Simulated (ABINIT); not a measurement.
Computed results, one entry a study.

```
! title: Ce (Fm-3m): from the cell to the phonon bands
! method: DFT PBE, scalar-relativistic, plane waves, PseudoDojo norm-conserving, 4f in core pseudopotentials
! program: ABINIT 10.8.3
! settings of one run: cutoff 20 Ha, 12×12×12 k-mesh, nonlocal form spherical harmonics, fermi-dirac occupations, smearing width 0.01 Ha, tolvrs 1.00e-10, 4×4×4 q-mesh
! notes: The files freeze the 4f shell of Ce into the core, so its moment is left out. The program’s warnings: ASR/=0 not allowed with q/=0 => ASR reset to 0 locally 
. These are harmonic frequencies: anharmonic shifts and widths and the lattice’s thermal expansion are left out. Spin-orbit coupling is left out, which can matter for the heavy elements here. In a metal the frequencies hang on the k mesh and the smearing, most of all near Kohn anomalies. The 4f electrons are frozen in the core as for a trivalent ion, so their moments and any magnetic order are left out. A run on a mesh of wavevectors was begun and cut off at its time limit; it is not shown, and nothing is said of wavevectors that it left out. The cell grows by 12 % on relaxing, which points to the frozen 4f shell, whose bonding is missing.
! space group after relaxation: Fm-3m
! volume per atom: 38.6 Å³
! q mesh: 4×4×4
! lowest mode on the q mesh (acoustic ones at the zone centre apart): 31.9 cm⁻¹
! zero-point energy per atom: 12.2 meV
! heat capacity at 300 K: 24.7 J/(mol atoms K)
! vibrational entropy at 300 K: 55.0 J/(mol atoms K)
! imaginary modes on the q mesh: none
CELL_PARAMETERS angstrom
-2.68244 0.00000 2.68244
0.00000 2.68244 2.68244
-2.68244 2.68244 0.00000
ATOMIC_POSITIONS crystal
Ce 0.00000 0.00000 0.00000
```

Wall times in the study that this comes from, which may hold more runs than are used here (ABINIT, PBE, Ce, 1 atom), on shared hosts:

| run | k-mesh | cutoff | q-mesh | hardware | runs | wall time |
| --- | --- | --- | --- | --- | --- | --- |
| single point | 6×6×6 | 20 Ha | – | 4 MPI ranks of Arm Neoverse V2 | 1 | 2.5 s |
| relax cell and atoms | 10×10×10 | 26 Ha | – | 4 MPI ranks of Arm Neoverse V2 | 1 | 30 s |
| single point | 12×12×12 | 20 Ha | – | 4 MPI ranks of Arm Neoverse V2 | 2 | 7.5 to 7.9 s each |
| zone-centre linear response | 12×12×12 | 20 Ha | – | 4 MPI ranks of Arm Neoverse V2 | 2 | 24 to 27 s each |
| zone-centre analysis | 12×12×12 | 20 Ha | – | 1 thread of Arm Neoverse V2 | 2 | 0.53 to 0.54 s each |
| phonons by linear response | 12×12×12 | 20 Ha | 4×4×4 | 4 MPI ranks of Arm Neoverse V2 | 1 | 31 min |
| phonon dispersion | 12×12×12 | 20 Ha | 4×4×4 | 1 thread of Arm Neoverse V2 | 1 | 0.53 s |
| phonon density of states | 12×12×12 | 20 Ha | 4×4×4 | 1 thread of Arm Neoverse V2 | 1 | 0.55 s |

Each time is that of one step. Some steps read the files of earlier runs, which need not all be listed here.

[Host names and launcher messages were left out of these logs when they were recorded.]

[Logs are printed without paths, hosts, clocks, repeated set-up lines and the standing remarks that a program may print on its own settings, such as how far it seeks lower states.]

[Hosts, paths, dates, database ids (printed as entryN), source tags and the programs' standing remarks are cut or masked in the printed files.]
